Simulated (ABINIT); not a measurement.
# Excitons of MoSe2 (P6_3/mmc): kernels and approximations, part 3 of 3

Aim: the absorption spectrum of MoSe2 (P6_3/mmc) with electron-hole interaction, and what each part of the kernel does.

ABINIT 10.8.3; PBE and many-body steps on it, plane waves. Known limits of the many-body steps: not at the basis limit; no spin-orbit coupling; coarse k mesh; bindings not settled in the k mesh.

So far. Step 12 (k mesh (12×12×4)): The lowest state lies at 1.894 eV, 0.054 eV under the direct gap. Step 13 (Triplet (no exchange term)): The lowest triplet lies at 1.488 eV; without spin-orbit coupling triplets are dark, so no spectrum is read.

The database entry behind the starting cell has ideal inner coordinates that were not refined, so it need not match the best structure at ambient conditions.

## Step 14: First band above the last

Level of this step: Bethe-Salpeter equation on PBE with a scissors shift, plane waves, norm-conserving pseudopotentials (ABINIT).

Contents of run.abi:

```
acell 3*1.0 Angstrom
rprim 
  3.287999999975 0.000000000006 0.000000000000
  -1.643999999993 2.847491527619 0.000000000000
  0.000000000000 0.000000000000 12.900000000000
ntypat 2
znucl 42 34
natom 6
typat 1 1 2 2 2 2
xred 
  0.333333333333 0.666666666667 0.250000000000
  0.666666666667 0.333333333333 0.750000000000
  0.333333333333 0.666666666667 0.625000000000
  0.666666666667 0.333333333333 0.125000000000
  0.333333333333 0.666666666667 0.875000000000
  0.666666666667 0.333333333333 0.375000000000
pp_dirpath "pseudos"
pseudos "Mo.upf, Se.upf"
ecut 48
ngkpt 3 3 1
nshiftk 1
shiftk 0 0 0
kptopt 1
chksymbreak 0
istwfk *1
occopt 1
irdwfk 1
optdriver 99
bs_calctype 1
mbpt_sciss 0.572 eV
bs_loband 65
nband 70
bs_exchange_term 1
bs_coulomb_term 11
bs_coupling 0
bs_algorithm 1
bs_freq_mesh 0 5 0.05 eV
zcut 0.15 eV
ecuteps 3
ecutwfn 24
inclvkb 2
irdscr 1
indata_prefix "in"
outdata_prefix "out"
tmpdata_prefix "tmp"
```

Started as:

```bash
OMP_NUM_THREADS=1 mpirun -n 8 abinit run.abi > log
```

Numbers of over 12 decimals in the logs are rounded to 6 here.

What it wrote:

```text
.Version 10.8.3 of ABINIT. v10.8.2 released Aug 2026.

 Symmetries : space group P6_3/m m c (#194); Bravais hP (primitive hexag.)
================================================================================
 Values of the parameters that define the memory need of the present run
     intxc =       0    ionmov =       0      iscf =       7    lmnmax =       6
     lnmax =       6     mgfft =     108  mpssoang =       3    mqgrid =    5377
     natom =       6  nloc_mem =       1    nspden =       1   nspinor =       1
    nsppol =       1      nsym =      24    n1xccc =    2501    ntypat =       2
    occopt =       1   xclevel =       2
-    mband =          70        mffmem =           1         mkmem =           1
       mpw =        4586          nfft =       97200          nkpt =           3
================================================================================
  Rough estimation (10% accuracy) of disk space for files :
================================================================================

--------------------------------------------------------------------------------
------------- Echo of variables that govern the present computation ------------
--------------------------------------------------------------------------------
 -outvars: echo values of preprocessed input variables --------
            acell      1.8897261259E+00  1.8897261259E+00  1.8897261259E+00 Bohr

     bs_algorithm           1
     bs_freq_mesh      0.00000000E+00  1.83746611E-01  1.83746611E-03 Hartree
        bs_loband          65
      chksymbreak           0
             ecut      2.40000000E+01 Hartree
          ecuteps      3.00000000E+00 Hartree
          ecutwfn      2.40000000E+01 Hartree
-          fftalg         312
           irdscr           1
[...]
Together with 24 symmetry operations and time-reversal symmetry
 yields     9 points in the full Brillouin Zone.

 vcoul_init : cutoff-mode = AUXILIARY_FUNCTION
 q-points for optical limit:   1
     1)      0.000010    0.000020    0.000030
 setmesh: FFT mesh size selected  =    20x   20x   80
          total number of points  =        32000

 ==== Fundamental parameters for the solution of the Bethe-Salpeter equation: ====
 Algorithm: Direct diagonalization.
 Dimension of the v, W matrices,  npweps  = 217
 Cutoff for the wavefunctions,    npwwfn  = 4577
 Number of k-points in the IBZ,   nkibz   = 3
 Highest empty band included,     nband   = 70
 === Spin UP ===
 Number of resonant transitions          0
 Lowest occupied state                   65
 Highest occupied state                  62
 Lowest unoccupied state                 63
 Highest unoccupied state                70
 Minimum frequency [eV]           Emin    =   0.00
 Maximum frequency [eV]           Emax    =   5.00
 Frequency step [eV]              dE      =   0.05
 Lorentzian broadening [eV]       eta     =   0.15
 RPA L0 with KS energies and KS wavefunctions
 Scissors operator energy [eV] =          0.57
 Local fields effects (v term) included
 Excitonic effects (W term) included
 Full W_GG' included
 W is read from an external SCR file
 Resonant-only calculation (Hermitian case)

 Calculating epsilon_Macro(q-->0,w), along the following directions:
 q = (  0.856409  0.000000  0.000000) [r.l.u.]
 q = (  0.000000  0.856409  0.000000) [r.l.u.]
 q = (  0.000000  0.000000  3.879794) [r.l.u.]
 q = (  0.988896 -0.494448  0.000000) [r.l.u.]
 q = (  0.000000  0.856409  0.000000) [r.l.u.]
 q = (  0.000000  0.000000  3.879794) [r.l.u.]
 Number of electrons calculated from density =  123.1004; Expected =  124.0000
 average of density, n =  0.151035
 r_s =    1.1649
 omega_plasma =   37.4882 [eV]

. Writing resonant excitonic Hamiltonian on file out_BSR; file size=   0.00 [Gb].

--- !ERROR
message: |
    Wrong number of transitions: my_hsize= 0

--- !ERROR
message: |
    Wrong number of transitions: my_hsize= 0

--- from the log ---
Wrong number of transitions: my_hsize= 0
```

It took 4.3 s on 8 MPI ranks of Arm Neoverse V1, shared host; peak memory 0.36 GiB.

The run stopped with an error after 4.3 s.

The program's words: Wrong number of transitions: my_hsize= 0

The fault put into this input: a window without a filled band.

## Step 15: The runs together

Times are wall times on 8 MPI ranks of Arm Neoverse V1, shared host, good to a factor of about two.

```csv
run,mesh,transitions,broadening (eV),direct gap (eV),lowest state (eV),binding (eV),mesh cell's term (eV),tallest peak (eV),height,time
excitons,3×3×1,504,0.1,1.948,1.599,0.349,0.214,1.60,48.6,14 s
model screening,3×3×1,36,0.1,1.948,1.699,0.249,0.214,1.70,43.6,5.9 s
k mesh (6×6×2),6×6×2,288,0.1,1.948,1.842,0.106,0.107,2.95,13.9,15 s
k mesh (9×9×2),9×9×2,648,0.1,1.948,1.865,0.083,0.082,2.80,14.2,32 s
k mesh (12×12×4),12×12×4,2304,0.1,1.948,1.894,0.054,0.053,2.95,14.4,4.4 min
triplet (no exchange term),3×3×1,504,0.1,1.948,1.488,0.460,0.214,-,-,14 s
```

## Step 16: What came out

```json
{
 "excitons": "lowest state 1.599 eV (not settled in the k mesh)",
 "model screening": "lowest state 1.699 eV (not settled in the k mesh)",
 "k mesh (6×6×2)": "lowest state 1.842 eV (not settled in the k mesh)",
 "k mesh (9×9×2)": "lowest state 1.865 eV (not settled in the k mesh)",
 "k mesh (12×12×4)": "lowest state 1.894 eV (not settled in the k mesh)",
 "triplet (no exchange term)": "lowest state 1.488 eV"
}
```

What this shows: On the 3×3×1 mesh the lowest exciton lies at 1.599 eV, 0.349 eV below the direct gap; one cell of the mesh carries a screened Coulomb term of 0.21 eV by a cubic estimate, rough for this lattice, so this binding is not shown settled. Between the two densest meshes the binding falls by 1.04 of the fall in the mesh cell's term (the screened Coulomb energy of a charge repeated on the supercell that the mesh stands for). The binding is still 1.0 times that term, so the mesh does not resolve the exciton and no limit can be drawn. Model screening, against «excitons (3×3×1)»: the lowest state moves by +0.101 eV (keys changed: bs_loband, nband, bs_coulomb_term, irdscr, mdf_epsinf and irdden). k mesh (6×6×2), against «model screening (3×3×1)»: the lowest state moves by +0.143 eV (keys changed: ngkpt). k mesh (9×9×2), against «k mesh (6×6×2)»: the lowest state moves by +0.022 eV (keys changed: ngkpt). k mesh (12×12×4), against «k mesh (9×9×2)»: the lowest state moves by +0.029 eV (keys changed: ngkpt). Triplet (no exchange term), against «excitons (3×3×1)»: the lowest state moves by −0.111 eV (keys changed: bs_exchange_term). Triplets are dark. A rigid shift treats all transitions alike. In the G0W0 table the openings from the upper filled bands to the empty bands at the same k run from +0.46 to +0.86 eV (median +0.60), where the shift is +0.57 eV, so peaks stand off by such differences. Lines within a few meV of each other can be one level split by numerical noise, or distinct levels. Screening is static and electronic alone, and only transitions inside the band window count. The 3×3×1 mesh is coarse for this cell, which bears on the long-range parts of exchange and screening. The many-body steps are scalar-relativistic: spin-orbit coupling is not in them.

[Paths, hosts, dates, memory and timing lines, banners, echoed tables and standing remarks are left out of the program output.]

[Logs are printed without paths, hosts, clocks, repeated set-up lines and the standing remarks that a program may print on its own settings, such as how far it seeks lower states.]

[Runs of the session that timed out or met a known fault of the program may be left out.]

[Hosts, paths, dates, database ids (printed as entryN), source tags and the programs' standing remarks are cut or masked in the printed files.]

[G0W0 gaps are taken among the corrected bands and points alone; a level outside them can change the order at an edge.]

[Where the unnamed code stands beside ABINIT at settings called matched, ABINIT's density can come from a denser mesh and the files from another edition; pairs whose starting gaps differed by over 0.03 eV were left out, so agreement reads better than it is.]
